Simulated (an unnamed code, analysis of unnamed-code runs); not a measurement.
## Does V_P go to the (001) surface of SrCd2P2?

Question: does neutral V_P prefer the (001) surface of SrCd2P2 or the inside, and by how much? The same defect is put at one site in each of several layers from the top towards the middle of one slab. Model: a cell of 40 host atoms with 1 P taken out.

Method: plane-wave PAW DFT, PBE and LDA; a slab with vacuum, neutral defects, in the unnamed code.

## 1. Starting point

The cell holds 39 atoms: 8 Sr, 16 Cd and 15 P. Cell: a = 8.719 Å, b = 8.719 Å, c = 26.000 Å, α = 90.0°, β = 90.0°, γ = 60.0°. It derives from SrCd2P2 (space group P-3m1), repeated 2×2×1. Vacuum lies along c. Nearest the centre at fractional (0.666, 0.167, 0.716): Cd35 at 2.58 Å, Cd6 at 2.58 Å, Cd26 at 2.58 Å, Sr31 at 3.18 Å, Sr2 at 3.19 Å, Sr22 at 3.19 Å, P39 at 4.36 Å, P10 at 4.36 Å.

Coordinates:

```xyz
39
Lattice="8.7190 0.0000 0.0000 4.3595 7.5509 0.0000 0.0000 0.0000 26.0000" Properties=species:S:1:pos:R:3
Sr   -0.0010    0.0082    9.3385
Sr    0.0008    0.0042   16.6707
Cd    2.1791    1.2663    6.8286
Cd    4.3590    2.5253   12.0127
Cd    2.1804    1.2651   13.9967
Cd    4.3608    2.5224   19.1799
P     4.3582    2.5257    7.3889
P     2.1791    1.2663   11.1913
P     4.3601    2.5235   14.8169
P     2.1816    1.2628   18.6208
Sr    2.1778    3.7835    9.3381
Sr    2.1809    3.7811   16.6710
Cd    4.3575    5.0426    6.8290
Cd    6.5380    6.3005   12.0126
Cd    4.3596    5.0411   13.9964
Cd    6.5408    6.2965   19.1796
P     6.5381    6.3004    7.3862
P     4.3581    5.0418   11.1914
P     6.5397    6.2984   14.8172
P     4.3601    5.0393   18.6210
Sr    4.3582    0.0073    9.3387
Sr    4.3601    0.0053   16.6695
Cd    6.5382    1.2681    6.8295
Cd    8.7178    2.5225   12.0123
Cd    6.5393    1.2631   13.9969
Cd    8.7212    2.5210   19.1797
P     8.7186    2.5256    7.3869
P     6.5377    1.2648   11.1922
P     8.7193    2.5215   14.8180
Sr    6.5385    3.7835    9.3390
Sr    6.5398    3.7805   16.6703
Cd    8.7181    5.0425    6.8280
Cd   10.8968    6.2983   12.0126
Cd    8.7185    5.0378   13.9970
Cd   10.8988    6.2982   19.1797
P    10.8973    6.3017    7.3873
P     8.7173    5.0404   11.1926
P    10.8984    6.2974   14.8175
P     8.7202    5.0381   18.6204
```

The cell's shortest repeat is 8.7 Å.

## 2. The clean slab

The slab is cut stoichiometric, symmetric and without a dipole, at the in-plane lattice of the database's bulk structure, and all its atoms relax. Miller indices refer to pymatgen's conventional standard cell, whose axes can be ordered otherwise than in the space-group symbol.

Input file slab/input.yaml:

```yaml
crystal:
  lattice:
    - [4.359522, 0.0, 0.0]
    - [2.179761, 3.775457, 0.0]
    - [0.0, 0.0, 26.0]
  atoms:
    - { symbol: Sr, position: [0.0, 0.0, 0.3593936] }
    - { symbol: Sr, position: [0.0, 0.0, 0.6406064] }
    - { symbol: Cd, position: [0.3333333, 0.3333333, 0.2567147] }
    - { symbol: Cd, position: [0.6666667, 0.6666667, 0.4620725] }
    - { symbol: Cd, position: [0.3333333, 0.3333333, 0.5379275] }
    - { symbol: Cd, position: [0.6666667, 0.6666667, 0.7432853] }
    - { symbol: P, position: [0.6666667, 0.6666667, 0.2878741] }
    - { symbol: P, position: [0.3333333, 0.3333333, 0.4309131] }
    - { symbol: P, position: [0.6666667, 0.6666667, 0.5690869] }
    - { symbol: P, position: [0.3333333, 0.3333333, 0.7121259] }
basis:
  ecutwfc: 420
  xc_grid: 2
hamiltonian:
  xc: pbe
kpoints:
  mp_grid: { grid: [4, 4, 1] }
scf:
  occupations: { method: fermi_dirac, width: 0.01 }
  max_iter: 80
relax:
  f_tol: 0.01
  max_steps: 100
  random_displacement: { amplitude: 0.03, seed: 9756 }
output:
  forces: true
  eigenvalues: true
```

Started as:

```sh
$ dft run input.yaml --threads 4 --pin off --max-ram 18841MiB --backend cpu --events-out ev --progress --plain --runs-dir out
```

Numbers of over 12 decimals in the logs are rounded to 6 here.

Log:

```text
[... repeated set-up lines and file paths are left out, and long positions are rounded to six places ...]
The last accepted step is kept in <dir> (removed where the run ends without a failure and the disk answers)
Engine: dft, aarch64-unknown-linux-gnu
Pseudopotentials: kind: paw
Pseudopotential: Sr, paw, valence charge 10, recommended cutoff 420 eV (normal), Sr.paw
Pseudopotential: Cd, paw, valence charge 20, recommended cutoff 420 eV (normal), Cd.paw
Pseudopotential: P, paw, valence charge 5, recommended cutoff 420 eV (normal), P.paw
Functional definition: PBE
  parameter kappa = 0.804
  parameter beta = 0.066725
  exchange = pbe_x(kappa = kappa, mu = beta*pi^2/3)
  correlation = pbe_c(beta = beta)
Crystal: 10 atoms, lattice volume = 427.939 Å³
Basis set: ecut = 420 eV, 8421 PW (Γ), exchange–correlation on 60×60×360 points (8 copies of the dense FFT grid, shifted against one another)
Bands: 72, of which v1, the nominal top of the filled ones, is band 60 counted from 1 (59 counted from 0)
Symmetry: 1 space group operations
k-points: 10 of 16 (time reversal used)
Non-local potential: Sr, projectors of the file, l = 0: 3, l = 1: 2, l = 2: 2
Non-local potential: Cd, projectors of the file, l = 0: 3, l = 1: 2, l = 2: 2, l = 3: 1
Non-local potential: P, projectors of the file, l = 0: 2, l = 1: 2, l = 2: 2
PAW form: soft (Blöchl's): semilocal exchange-correlation on the pseudo side does not see the compensation charge
PAW one-centre angular grid: Sr, 110 points (default); XC on 64 Gauss nodes
PAW one-centre angular grid: Cd, 590 points (default); XC on 64 Gauss nodes
PAW one-centre angular grid: P, 110 points (default); XC on 64 Gauss nodes
Initial density: superposition of atomic densities (neutral atoms: chi_scale 0, normalization atom), corrected by the library's trained network
Initial wavefunctions: pseudopotential atomic-orbital guess
Functional: x = pbe(κ = 0.804, μ = 0.219515), c = pbe(β = 0.066725)
SCF iter   1: F=—  HF=-43133.927436 eV  |F-HF|=—  |Δ(HF+E_count)|=         —  Δρ=1.21e-3  dr2=3.52e-2  ethr=1.77e-3  ⟨swp⟩=13.9  Hψ=4174  notcnv=0  defer=1
preconditioner: auto → Resta (q_TF=auto, 2.207 Å⁻¹)  ε∞=3.2  [insulator: Δε(μ)=0.567 eV  Ē_g=11.060 eV  σ=0.010 eV  W_gap=1.00  n_scr=96 (ndim 8)  ℏωp=16.5 eV  f_vac=0.404  D(μ)=0.00/eV (n_scr^D=0)  ε∞_Penn≈3.2  vacuum switching on, ρ_ref=8.9e-3 e/Å³]
SCF iter   2: F=—  HF=-43133.930434 eV  |F-HF|=—  |Δ(HF+E_count)|=   3.00e-3  Δρ=7.10e-4  dr2=9.06e-3  ethr=2.94e-5  ⟨swp⟩=4.3  Hψ=1505  notcnv=0  defer=63
SCF iter   3: F=—  HF=-43133.929387 eV  |F-HF|=—  |Δ(HF+E_count)|=   1.05e-3  Δρ=4.03e-4  dr2=1.88e-3  ethr=7.55e-6  ⟨swp⟩=3.0  Hψ=1078  notcnv=0  defer=63
[...]
relax step   1: F+E_penalty+E_count = -43133.92964090 eV  Δ(F+E_penalty+E_count) = +0.000e0 eV  max|allowed force component| = 7.680e-1 eV/Å  Δτ_max = 0.0000 Å  (9 SCF iters, dr2 threshold 2.50e-6 eV, accepted)
[...]
relax step   2: F+E_penalty+E_count = -43134.13426190 eV  Δ(F+E_penalty+E_count) = -2.046e-1 eV  max|allowed force component| = 1.195e-1 eV/Å  Δτ_max = 0.1940 Å  (6 SCF iters, dr2 threshold 3.69e-5 eV, accepted)
[...]
relax step   5: F+E_penalty+E_count = -43134.14000830 eV  Δ(F+E_penalty+E_count) = -2.913e-8 eV  max|allowed force component| = 7.518e-3 eV/Å  Δτ_max = 0.0000 Å  (2 SCF iters, accepted)
SCF converged after 2 iterations
Free energy (F): -43134.140008 eV
Harris-Foulkes:  -43134.140008 eV  (|F-HF|=8.08e-9)
Internal energy: -43134.140008 eV  (E = F + TS)
E sigma→0 (E₀):  -43134.140008 eV
Fermi energy:    3.802702 eV
--- Per-component energies (eV) ---
  E_band       = -2740.604863
  E_kinetic    = 2786.664727
  E_local      = -81470.121164  (includes V_loc(G=0)·N_el)
  E_nonlocal   = 669.381289
  E_hartree    = 39497.196537
  E_xc         = -1300.184367
  E_vxc        = -1454.442729  (∫ρ·V_xc dr)
  E_paw        = -23996.323104  (= ΣΔE_a)
  E_vpaw       = -2266.473052  (= ΣTr[D̂ρ^β])
  E_aug_tail   = 0.000063  (compensation charges beyond the density's cutoff)
  E_ewald      = 20679.246011
  E_smearing   = -0.000000  (= −TS)
  E_closure    = -0.000000  (closes the sum)
  Σ components = -43134.140008   (vs F -43134.140008, Δ=0.00e0)
--- Forces (eV/Å), atoms counted from 1 ---
  atom   1  Sr     0.00084594    -0.00084201     0.00440993
  atom   2  Sr    -0.00013854     0.00013954    -0.00159800
  atom   3  Cd    -0.00051565     0.00073949     0.00110765
  atom   4  Cd    -0.00023944     0.00109938    -0.00751878
  atom   5  Cd    -0.00008789     0.00064244    -0.00451697
  atom   6  Cd     0.00052515     0.00028373    -0.00032435
  atom   7  P     -0.00021461    -0.00016702    -0.00297279
  atom   8  P     -0.00010746    -0.00077498     0.00221446
  atom   9  P      0.00021180    -0.00052095     0.00644388
  atom  10  P     -0.00027935    -0.00059454     0.00275054
  max |Σ_I F_I| component: 5.09e-6 eV/Å
--- Band table (eV; the first three rows and the last of 10) ---
  k-point 0: bands = ["-99.0260", "-99.0214", "-98.9682", "-98.9641", [... 64 left out ...] "6.6044", "6.6046", "6.6522", "7.5054"]
  k-point 1: bands = ["-99.0260", "-99.0214", "-98.9682", "-98.9641", [... 64 left out ...] "7.4328", "7.4945", "7.6815", "7.8654"]
  [... further k-points left out ...]
--- Relaxed structure (5 steps of the walk, 5 accepted, 0 SCFs on fresh bases) ---
  F+E_penalty+E_count = -43134.14000830 eV   max|allowed force component| = 7.518e-3 eV/Å
  atoms:
    - { symbol: Sr, position: [-0.000953, 0.001782, 0.359438] }
    - { symbol: Sr, position: [-0.000984, 0.001742, 0.640888] }
    - { symbol: Cd, position: [0.332570, 0.334985, 0.263062] }
    - { symbol: Cd, position: [0.665811, 0.668327, 0.462286] }
    - { symbol: Cd, position: [0.332403, 0.335013, 0.538140] }
    - { symbol: Cd, position: [0.665613, 0.668447, 0.737248] }
    - { symbol: P, position: [0.665872, 0.668349, 0.285233] }
    - { symbol: P, position: [0.332439, 0.335066, 0.430335] }
    - { symbol: P, position: [0.665696, 0.668396, 0.569996] }
    - { symbol: P, position: [0.332292, 0.335132, 0.715083] }
```

It took 34 s on 4 threads of Arm Neoverse V2, shared host; peak memory 1 GiB; 2.1 min of CPU time.

The steps of the relaxation:

```
step  energy less that of the first step (eV)  largest force component (eV/Å)
   1                                   0.0000                          0.7680
   2                                  -0.2046                          0.1195
   3                                  -0.2099                          0.0487
   4                                  -0.2104                          0.0075
   5                                  -0.2104                          0.0075
```

The atoms that moved most (Å, from the sites as typed, ahead of the random displacement, the mean shift of all atoms taken out):

```csv
atom,dx,dy,dz,length
Cd6,0.000,0.000,-0.161,0.161
Cd3,0.001,0.000,0.161,0.161
P7,0.000,0.000,-0.073,0.073
P10,0.000,0.000,0.072,0.072
P8,0.000,0.000,-0.019,0.019
P9,0.000,0.000,0.019,0.019
```

With the common shift taken out, atoms move by up to 0.16 Å from the bulk-cut sites, and by up to 0.16 Å along the normal.

On a dense mesh the slab's energy differs by 17 meV an atom, so the supercells take one more k-point along each vector.

## 3. Does the supercell reconstruct?

The clean supercell is relaxed from displaced atoms, since a reconstruction that only the larger cell allows would otherwise be counted to the defect.

Input file pristine.relax/input.yaml:

```yaml
crystal:
  lattice:
    - [8.719044, 0.0, 0.0]
    - [4.359522, 7.550914, 0.0]
    - [0.0, 0.0, 26.0]
  atoms:
    - { symbol: Sr, position: [-0.00047668, 0.0008909, 0.35943756] }
    - { symbol: Sr, position: [-0.00049188, 0.00087121, 0.64088802] }
    - { symbol: Cd, position: [0.16628481, 0.16749272, 0.26306158] }
    - { symbol: Cd, position: [0.33290555, 0.3341635, 0.46228557] }
[... 30 atom lines left out ...]
    - { symbol: Cd, position: [0.66620142, 0.66750662, 0.53814035] }
    - { symbol: Cd, position: [0.83280673, 0.8342235, 0.7372475] }
    - { symbol: P, position: [0.83293623, 0.8341747, 0.28523314] }
    - { symbol: P, position: [0.66621955, 0.66753319, 0.43033476] }
    - { symbol: P, position: [0.83284794, 0.83419794, 0.56999577] }
    - { symbol: P, position: [0.66614612, 0.6675659, 0.71508342] }
basis:
  ecutwfc: 420
  xc_grid: 2
hamiltonian:
  xc: pbe
kpoints:
  mp_grid: { grid: [3, 3, 1] }
scf:
  occupations: { method: fermi_dirac, width: 0.01 }
  max_iter: 80
output:
  forces: true
relax:
  f_tol: 0.015
  max_steps: 80
  random_displacement: { amplitude: 0.05, seed: 9765 }
```

Log:

```text
[...]
Crystal: 40 atoms, lattice volume = 1711.756 Å³
Basis set: ecut = 420 eV, 33549 PW (Γ), exchange–correlation on 120×120×360 points (8 copies of the dense FFT grid, shifted against one another)
Bands: 288, of which v1, the nominal top of the filled ones, is band 240 counted from 1 (239 counted from 0)
Symmetry: 1 space group operations
k-points: 5 of 9 (time reversal used)
[...]
SCF iter   1: F=—  HF=-172536.876906 eV  |F-HF|=—  |Δ(HF+E_count)|=         —  Δρ=1.48e-3  dr2=7.38e-2  ethr=1.77e-3  ⟨swp⟩=11.0  Hψ=7852  notcnv=0  defer=103
[...]
SCF iter   8: F=-172536.890742 eV  HF=-172536.890743 eV  |F-HF|=1.94e-7  |Δ(HF+E_count)|=   2.22e-7  Δρ=3.14e-6  dr2=6.12e-7  ethr=1.17e-9  ⟨swp⟩=4.2  Hψ=4064  notcnv=0
SCF 1 converged in 8 iterations: F = -172536.890742 eV  dr2 = 6.12e-7
[...]
- { symbol: Cd, position: [0.332363, 0.834617, 0.462033] }
    - { symbol: Cd, position: [0.165904, 0.667829, 0.538335] }
    - { symbol: Cd, position: [0.332946, 0.834088, 0.737686] }
    - { symbol: P, position: [0.332376, 0.834604, 0.284094] }
    - { symbol: P, position: [0.165697, 0.667917, 0.430447] }
    - { symbol: P, position: [0.332692, 0.834330, 0.569902] }
    - { symbol: P, position: [0.166082, 0.667590, 0.716201] }
    - { symbol: Sr, position: [0.499073, 0.001182, 0.359190] }
    - { symbol: Sr, position: [0.499423, 0.000912, 0.641143] }
[...]
- { symbol: Sr, position: [0.499083, 0.501281, 0.359201] }
    - { symbol: Sr, position: [0.499438, 0.500875, 0.641175] }
    - { symbol: Cd, position: [0.665700, 0.668007, 0.262626] }
    - { symbol: Cd, position: [0.832423, 0.834314, 0.462031] }
    - { symbol: Cd, position: [0.666052, 0.667392, 0.538354] }
    - { symbol: Cd, position: [0.832656, 0.834307, 0.737692] }
    - { symbol: P, position: [0.832256, 0.834776, 0.284136] }
    - { symbol: P, position: [0.665745, 0.667737, 0.430495] }
    - { symbol: P, position: [0.832663, 0.834201, 0.569912] }
    - { symbol: P, position: [0.666231, 0.667431, 0.716178] }
[key lines of the parts left out:]
SCF converged after 4 iterations
Free energy (F): -172537.147138 eV
Fermi energy:    3.780927 eV
```

The job ended after 4 min (4 threads; peak memory 7.8 GiB; 16 min of CPU time).

Atoms end at most 0.03 Å from the small cell's positions, so the small cell's structure is at least a local minimum.

(Continued in part 2 of 3.)

[Logs are printed without paths, hosts, clocks, repeated set-up lines and the standing remarks that a program may print on its own settings, such as how far it seeks lower states.]

[Hosts, paths, dates, database ids (printed as entryN), source tags and the programs' standing remarks are cut or masked in the printed files.]

[Maps of the electrostatic potential energy from the unnamed code leave out the sawtooth potential of an applied field or a dipole correction, so their vacuum need not be flat.]
